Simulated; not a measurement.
## Charge state +1 of V_Br in CsBr (Pm-3m)

How does the lattice of CsBr (Pm-3m) respond to V_Br at charge +1, and which states lie at the filling edge? The model is a cell of 54 host atoms with 1 Br taken out.

Program: an electronic-structure code. Level of theory: plane-wave PAW DFT, PBEsol and r2SCAN; relaxation and single points of a defect supercell at fixed charge in a uniform background. Results are calculated unless marked as measured.

## Step 1: Starting point

The cell holds 53 atoms: 27 Cs and 26 Br. Its edges and angles: a = 12.728 Å, b = 12.728 Å, c = 12.728 Å, α = 90.0°, β = 90.0°, γ = 90.0°. It derives from CsBr (space group Pm-3m). Nearest the centre at fractional (0.500, 0.500, 0.500): Cs52 at 3.67 Å, Cs46 at 3.67 Å, Cs34 at 3.67 Å, Cs50 at 3.67 Å, Cs28 at 3.67 Å, Cs32 at 3.67 Å, Cs44 at 3.67 Å, Cs27 at 3.67 Å. The cell carries charge +1.

Structure file:

```xyz
53
Lattice="12.7279 0.0000 0.0000 0.0000 12.7279 0.0000 0.0000 0.0000 12.7279" Properties=species:S:1:pos:R:3 pbc="T T T"
Cs    0.0000    0.0000    0.0000
Br    2.1213    2.1213    2.1213
Cs    0.0000    0.0000    4.2426
Br    2.1213    2.1213    6.3640
Cs    0.0000    0.0000    8.4853
Br    2.1213    2.1213   10.6066
Cs    0.0000    4.2426    0.0000
Br    2.1213    6.3640    2.1213
Cs    0.0000    4.2426    4.2426
Br    2.1213    6.3640    6.3640
Cs    0.0000    4.2426    8.4853
Br    2.1213    6.3640   10.6066
Cs    0.0000    8.4853    0.0000
Br    2.1213   10.6066    2.1213
Cs    0.0000    8.4853    4.2426
Br    2.1213   10.6066    6.3640
Cs    0.0000    8.4853    8.4853
Br    2.1213   10.6066   10.6066
Cs    4.2426    0.0000    0.0000
Br    6.3640    2.1213    2.1213
Cs    4.2426    0.0000    4.2426
Br    6.3640    2.1213    6.3640
Cs    4.2426    0.0000    8.4853
Br    6.3640    2.1213   10.6066
Cs    4.2426    4.2426    0.0000
Br    6.3640    6.3640    2.1213
Cs    4.2426    4.2426    4.2426
Cs    4.2426    4.2426    8.4853
Br    6.3640    6.3640   10.6066
Cs    4.2426    8.4853    0.0000
Br    6.3640   10.6066    2.1213
Cs    4.2426    8.4853    4.2426
Br    6.3640   10.6066    6.3640
Cs    4.2426    8.4853    8.4853
Br    6.3640   10.6066   10.6066
Cs    8.4853    0.0000    0.0000
Br   10.6066    2.1213    2.1213
Cs    8.4853    0.0000    4.2426
Br   10.6066    2.1213    6.3640
Cs    8.4853    0.0000    8.4853
Br   10.6066    2.1213   10.6066
Cs    8.4853    4.2426    0.0000
Br   10.6066    6.3640    2.1213
Cs    8.4853    4.2426    4.2426
Br   10.6066    6.3640    6.3640
Cs    8.4853    4.2426    8.4853
Br   10.6066    6.3640   10.6066
Cs    8.4853    8.4853    0.0000
Br   10.6066   10.6066    2.1213
Cs    8.4853    8.4853    4.2426
Br   10.6066   10.6066    6.3640
Cs    8.4853    8.4853    8.4853
Br   10.6066   10.6066   10.6066
```

Known beforehand: the electronic dielectric constant, 2.98, and the static one, 12.13, from a response run on this crystal (DFPT, PBEsol) at that run's own cell.

The cell's shortest repeat is 12.7 Å.

## Step 2: Geometry, PBEsol

Each atom starts 0.05 Å or so off its site in a random direction: a symmetric start keeps its symmetry, and would miss off-centre moves and Jahn–Teller distortions. Forces are taken at one point at (¼, ¼, ¼). The cell holds 1 electron fewer than the neutral one, with a uniform background that keeps it neutral on the whole.

Contents of qp1.relax/input.yaml:

```yaml
crystal:
  lattice:
    - [4.24264393, 0.0, 0.0]
    - [0.0, 4.24264393, 0.0]
    - [0.0, 0.0, 4.24264393]
  atoms:
    - { symbol: Cs, position: [0.0, 0.0, 0.0] }
    - { symbol: Br, position: [0.5, 0.5, 0.5] }
  supercell: [3, 3, 3]
  defects: [{ vacancy: 27 }]
total_charge: 1
basis:
  ecutwfc: 420
  xc_grid: 2
hamiltonian:
  xc: pbesol
  pseudopotentials: { kind: paw, paw: { folder: soft_1 }, xc_functional: pbe }
kpoints:
  mp_grid: { grid: [1, 1, 1], shift: [0.25, 0.25, 0.25] }
scf:
  occupations: { method: fixed }
  max_iter: 60
output:
  forces: true
  charged_corrections: { epsilon: 2.98, static_epsilon: 12.13 }
relax:
  f_tol: 0.02
  max_steps: 80
  random_displacement: { amplitude: 0.05, seed: 9087 }
checkpoint:
  write: "../qp1.relax.run"
  compress: false
  write_wavefunctions: true
  write_every: 100000
```

The run is started by

```
$ dft run input.yaml --threads 4 --pin off --max-ram 15073MiB --backend cpu --events-out ev --progress --plain --runs-dir out
```

Numbers of over 12 decimals in the logs are rounded to 6 here.

What it wrote:

```text
[... repeated set-up lines and file paths are left out, and long positions are rounded to six places ...]
Engine: dft, aarch64-unknown-linux-gnu
Pseudopotentials: kind: paw
Pseudopotential: Cs, paw, valence charge 9, recommended cutoff 420 eV (normal), soft_1/Cs.paw
Pseudopotential: Br, paw, valence charge 7, recommended cutoff 420 eV (normal), soft_1/Br.paw
Functional definition: PBEsol
  exchange = pbesol_x
  correlation = pbesol_c
Crystal: 53 atoms, lattice volume = 2061.928 Å³
Basis set: ecut = 420 eV, 40339 PW (Γ), exchange–correlation on 180×180×180 points (8 copies of the dense FFT grid, shifted against one another)
Bands: 265, of which v1, the nominal top of the filled ones, is band 212 counted from 1 (211 counted from 0)
Symmetry: 1 space group operations
k-points: 1
Non-local potential: Cs, projectors of the file, l = 0: 3, l = 1: 2, l = 2: 2, l = 3: 2
Non-local potential: Br, projectors of the file, l = 0: 2, l = 1: 2, l = 2: 2
PAW form: soft (Blöchl's): semilocal exchange-correlation on the pseudo side does not see the compensation charge
PAW frozen core: Cs, regenerated for the run's functional, and the local potential with it (the file was generated under x = pbe(κ = 0.804, μ = 0.219515), c = pbe(β = 0.066725))
PAW frozen core: Br, regenerated for the run's functional, and the local potential with it (the file was generated under x = pbe(κ = 0.804, μ = 0.219515), c = pbe(β = 0.066725))
PAW one-centre angular grid: Cs, 194 points (default); XC on 64 Gauss nodes
PAW one-centre angular grid: Br, 110 points (default); XC on 64 Gauss nodes
Initial density: superposition of atomic densities (chi_scale 0.1, normalization cell, long waves kept (reshape's long-wave potential 0.21 eV rms))
Initial wavefunctions: pseudopotential atomic-orbital guess
Functional: x = pbesol(κ = 0.804, μ = 0.123457), c = pbesol(β = 0.046)
SCF iter   1: F=—  HF=-222080.902285 eV  |F-HF|=—  |Δ(HF+E_count)|=         —  Δρ=2.89e-2  dr2=3.51e1  ethr=3.10e-3  ⟨swp⟩=5.0  Hψ=774  notcnv=0  defer=51
preconditioner: auto → Resta (q_TF=auto, 2.096 Å⁻¹)  ε∞=3.1  [insulator: Δε(μ)=2.218 eV  Ē_g=10.903 eV  n_scr=340 (ndim 8)  ℏωp=15.7 eV  f_vac=0.001  ε∞_Penn≈3.1]
SCF iter   2: F=—  HF=-222069.221950 eV  |F-HF|=—  |Δ(HF+E_count)|=    1.17e1  Δρ=9.73e-3  dr2=4.26e0  ethr=3.10e-3  ⟨swp⟩=4.0  Hψ=479  notcnv=0  defer=51
SCF iter   3: F=—  HF=-222067.665208 eV  |F-HF|=—  |Δ(HF+E_count)|=    1.56e0  Δρ=3.05e-3  dr2=3.23e-1  ethr=1.00e-3  ⟨swp⟩=3.0  Hψ=500  notcnv=0  defer=51
SCF iter   4: F=—  HF=-222067.652964 eV  |F-HF|=—  |Δ(HF+E_count)|=   1.22e-2  Δρ=5.11e-4  dr2=1.17e-2  ethr=7.63e-5  ⟨swp⟩=3.0  Hψ=387  notcnv=0  defer=52
SCF iter   5: F=—  HF=-222067.666816 eV  |F-HF|=—  |Δ(HF+E_count)|=   1.39e-2  Δρ=1.62e-4  dr2=1.60e-3  ethr=2.76e-6  ⟨swp⟩=8.0  Hψ=479  notcnv=0  defer=51
SCF iter   6: F=—  HF=-222067.669824 eV  |F-HF|=—  |Δ(HF+E_count)|=   3.01e-3  Δρ=4.81e-5  dr2=1.82e-4  ethr=3.78e-7  ⟨swp⟩=6.0  Hψ=434  notcnv=0  defer=51
SCF iter   7: F=—  HF=-222067.670350 eV  |F-HF|=—  |Δ(HF+E_count)|=   5.27e-4  Δρ=2.03e-5  dr2=1.63e-5  ethr=4.29e-8  ⟨swp⟩=3.0  Hψ=428  notcnv=0  defer=51
SCF iter   8: F=-222067.670387 eV  HF=-222067.670386 eV  |F-HF|=8.37e-7  |Δ(HF+E_count)|=   3.55e-5  Δρ=3.13e-6  dr2=3.64e-7  ethr=2.36e-9  ⟨swp⟩=4.0  Hψ=809  notcnv=0
SCF 1 converged in 8 iterations: F = -222067.670387 eV  dr2 = 3.64e-7
  greatest PAW one-centre occupation: 0.927 electrons in one spin orbital (limit 2), on the Cs atom at site 37 (counted from 0), in its partial waves of l = 0
relax step   1: F+E_penalty+E_count = -222067.67038676 eV  Δ(F+E_penalty+E_count) = +0.000e0 eV  max|allowed force component| = 2.844e-1 eV/Å  Δτ_max = 0.0000 Å  (8 SCF iters, dr2 threshold 1.00e-5 eV, accepted)
[... the SCF cycles and remarks between the steps are left out from here to the last step ...]
relax step   2: F+E_penalty+E_count = -222067.97433967 eV  Δ(F+E_penalty+E_count) = -3.040e-1 eV  max|allowed force component| = 1.121e-1 eV/Å  Δτ_max = 0.1284 Å  (5 SCF iters, dr2 threshold 5.06e-6 eV, accepted)
relax step   3: F+E_penalty+E_count = -222068.03037658 eV  Δ(F+E_penalty+E_count) = -5.604e-2 eV  max|allowed force component| = 1.433e-2 eV/Å  Δτ_max = 0.0838 Å  (6 SCF iters, dr2 threshold 7.86e-7 eV, accepted)
iter 1 solved again at ethr=1.90e-11 eV; its pass at ethr=3.10e-3 eV (dr2=8.06e-8 eV) is discarded
SCF iter   1: F=—  HF=-222068.030576 eV  |F-HF|=—  |Δ(HF+E_count)|=         —  Δρ=1.49e-6  dr2=8.12e-8  ethr=1.90e-11  ⟨swp⟩=1.0  Hψ=645  notcnv=0  defer=50
SCF iter   2: F=—  HF=-222068.030377 eV  |F-HF|=—  |Δ(HF+E_count)|=   2.00e-4  Δρ=8.82e-7  dr2=3.13e-8  ethr=1.90e-11  ⟨swp⟩=4.0  Hψ=792  notcnv=0
SCF iter   3: F=-222068.030377 eV  HF=-222068.030377 eV  |F-HF|=6.43e-9  |Δ(HF+E_count)|=   6.53e-8  Δρ=2.93e-7  dr2=3.71e-9  ethr=7.38e-12  ⟨swp⟩=2.0  Hψ=690  notcnv=0
SCF 4 converged in 3 iterations: F = -222068.030377 eV  dr2 = 3.71e-9
relax step   4: F+E_penalty+E_count = -222068.03037661 eV  Δ(F+E_penalty+E_count) = -3.015e-8 eV  max|allowed force component| = 1.433e-2 eV/Å  Δτ_max = 0.0000 Å  (3 SCF iters, accepted)
NSCF: frozen V_eff on 1 k-points
the band table was solved once a step of the walk had ended and its energy, with any forces and stress, was formed, with the checks that follow a solve (1395 applications of the Hamiltonian). They found nothing against the state; [...]
SCF converged after 3 iterations
Free energy (F): -222068.030377 eV
Harris-Foulkes:  -222068.030377 eV  (|F-HF|=6.43e-9)
Internal energy: -222068.030377 eV  (E = F + TS)
E sigma→0 (E₀):  -222068.030377 eV
Fermi energy:    3.125536 eV
--- Per-component energies (eV) ---
  E_band       = -1489.277826
  E_kinetic    = 7336.304860
  E_local      = -10580.327979  (includes V_loc(G=0)·N_el)
  E_nonlocal   = 1990.131682
  E_hartree    = 3352.375995
  E_xc         = -9898.508323
  E_vxc        = -6577.794267  (∫ρ·V_xc dr)
  E_paw        = -193376.934207  (= ΣΔE_a)
  E_vpaw       = -362.346275  (= ΣTr[D̂ρ^β])
  E_aug_tail   = -0.000127  (compensation charges beyond the density's cutoff)
  E_ewald      = -20897.363750
  E_core_change = 6.291471  (= ΣΔE_core)
  E_smearing   = -0.000000  (= −TS)
  E_closure    = -0.000000  (closes the sum)
  E_deformation_potential = 11.652822  (in the stress; not in F)
  Σ components = -222068.030377   (vs F -222068.030377, Δ=0.00e0)
--- Forces (eV/Å), atoms counted from 1 ---
  atom   1  Cs     0.00509814     0.00016095    -0.00099707
  atom   2  Br    -0.00266906     0.00294639    -0.00179499
  [... 19 atoms left out ...]
  atom  22  Br    -0.00040471     0.00934470     0.00139891
  [... 4 atoms left out ...]
  atom  27  Cs     0.00468988     0.00188946     0.00075037
  atom  28  Cs     0.00320465     0.00487212     0.00133091
  [... 3 atoms left out ...]
  atom  32  Cs     0.00409217    -0.00502273     0.00869901
  [... 1 atom left out ...]
  atom  34  Cs     0.00426259    -0.00640743    -0.00421630
  [... 9 atoms left out ...]
  atom  44  Cs    -0.00784042     0.00368129     0.00364270
  atom  45  Br    -0.00607873    -0.00107948    -0.00195562
  atom  46  Cs    -0.00193152     0.00307995    -0.00250919
  [... 3 atoms left out ...]
  atom  50  Cs    -0.00496131    -0.00499372     0.00471843
  [... 1 atom left out ...]
  atom  52  Cs    -0.00376948    -0.00368439    -0.00372136
  [... 1 atom left out ...]
  max |Σ_I F_I| component: 8.03e-6 eV/Å
--- Charged-cell corrections in eV (Makov–Payne, q = +1.000 e, ε = 12.130) ---
  F (periodic)     = -222068.030377  (uncorrected; the corrections below are reported, never added to it)
  E_corr1          = +0.132315  (monopole, q²α_M/2εL)
  F Makov-Payne    = -222067.898062  (F + E_corr1; no measured alignment; for a localised charge, not one spread in a band: unchecked)
  no potential alignment in this run, which stands beside a crystal: run the host's input off dft write-host-input, and read the two finished runs by dft place-levels (neither reads a slab, a wire or a sheet, whose cell leaves a vacuum)
--- Band table (eV) ---
  k-point 0: bands = ["-16.5375", "-16.5163", "-16.5158", "-16.5110", [... 257 left out ...] "10.0309", "10.0389", "10.0392", "10.0760"]
--- Relaxed structure (4 steps of the walk, 4 accepted, 0 SCFs on fresh bases) ---
  F+E_penalty+E_count = -222068.03037661 eV   max|allowed force component| = 1.433e-2 eV/Å
  atoms:
    - { symbol: Cs, position: [-0.000422, -3.6806050085607794e-5, 9.27975597113308e-5] }
    - { symbol: Br, position: [0.165983, 0.165908, 0.166001] }
    [... 19 atoms left out ...]
    - { symbol: Br, position: [0.500027, 0.179468, 0.499850] }
    [... 4 atoms left out ...]
    - { symbol: Cs, position: [0.325382, 0.325510, 0.325278] }
    - { symbol: Cs, position: [0.325173, 0.325291, 0.674340] }
    [... 3 atoms left out ...]
    - { symbol: Cs, position: [0.325440, 0.674860, 0.324823] }
    [... 1 atom left out ...]
    - { symbol: Cs, position: [0.325189, 0.674887, 0.674496] }
    [... 9 atoms left out ...]
    - { symbol: Cs, position: [0.674913, 0.325436, 0.325341] }
    - { symbol: Br, position: [0.820361, 0.500192, 0.500186] }
    - { symbol: Cs, position: [0.674444, 0.325301, 0.674672] }
    [... 3 atoms left out ...]
    - { symbol: Cs, position: [0.674715, 0.674832, 0.325334] }
    [... 1 atom left out ...]
    - { symbol: Cs, position: [0.674642, 0.674715, 0.674756] }
    [... 1 atom left out ...]
```

Wall time 81 s (4 threads of Arm Neoverse V2, shared host); peak memory 3 GiB.

Step by step:

| step | energy less that of the first step (eV) | largest force component (eV/Å) |
| --- | --- | --- |
| 1 | 0.0000 | 0.2844 |
| 2 | -0.3040 | 0.1121 |
| 3 | -0.3600 | 0.0143 |
| 4 | -0.3600 | 0.0143 |

The atoms that moved most (Å, from the sites as typed, ahead of the random displacement):

| atom | dx | dy | dz | length |
| --- | --- | --- | --- | --- |
| Cs32 | -0.100 | 0.103 | -0.108 | 0.179 |
| Cs44 | 0.105 | -0.102 | -0.101 | 0.178 |
| Cs50 | 0.103 | 0.103 | -0.101 | 0.177 |
| Cs34 | -0.103 | 0.103 | 0.100 | 0.177 |
| Cs52 | 0.102 | 0.101 | 0.103 | 0.177 |
| Cs46 | 0.100 | -0.104 | 0.102 | 0.176 |
| Cs28 | -0.103 | -0.104 | 0.098 | 0.176 |
| Cs27 | -0.101 | -0.101 | -0.102 | 0.175 |

The largest force component ends at 0.0143 eV/Å, within the tolerance of 0.02 eV/Å. The energy fell by 0.36 eV, counted from the randomly displaced start.

The atoms nearest to the centre after the run:

| atom | distance (Å) |
| --- | --- |
| Cs46 | 3.849 |
| Cs27 | 3.849 |
| Cs28 | 3.850 |
| Cs52 | 3.851 |
| Cs44 | 3.852 |
| Cs34 | 3.852 |
| Cs50 | 3.852 |
| Cs32 | 3.855 |

[end of part 1 of 2]

[Logs are printed without paths, hosts, clocks, repeated set-up lines and the standing remarks that a program may print on its own settings, such as how far it seeks lower states.]

[Hosts, paths, dates, database ids (printed as entryN), source tags and the programs' standing remarks are cut or masked in the printed files.]

[A defect's name tells the site on which it was built; relaxed atoms can leave that site.]

[For some hosts the program warned that the k-mesh of the response run may be too coarse for force constants and the static dielectric constant; such warnings are not shown here.]
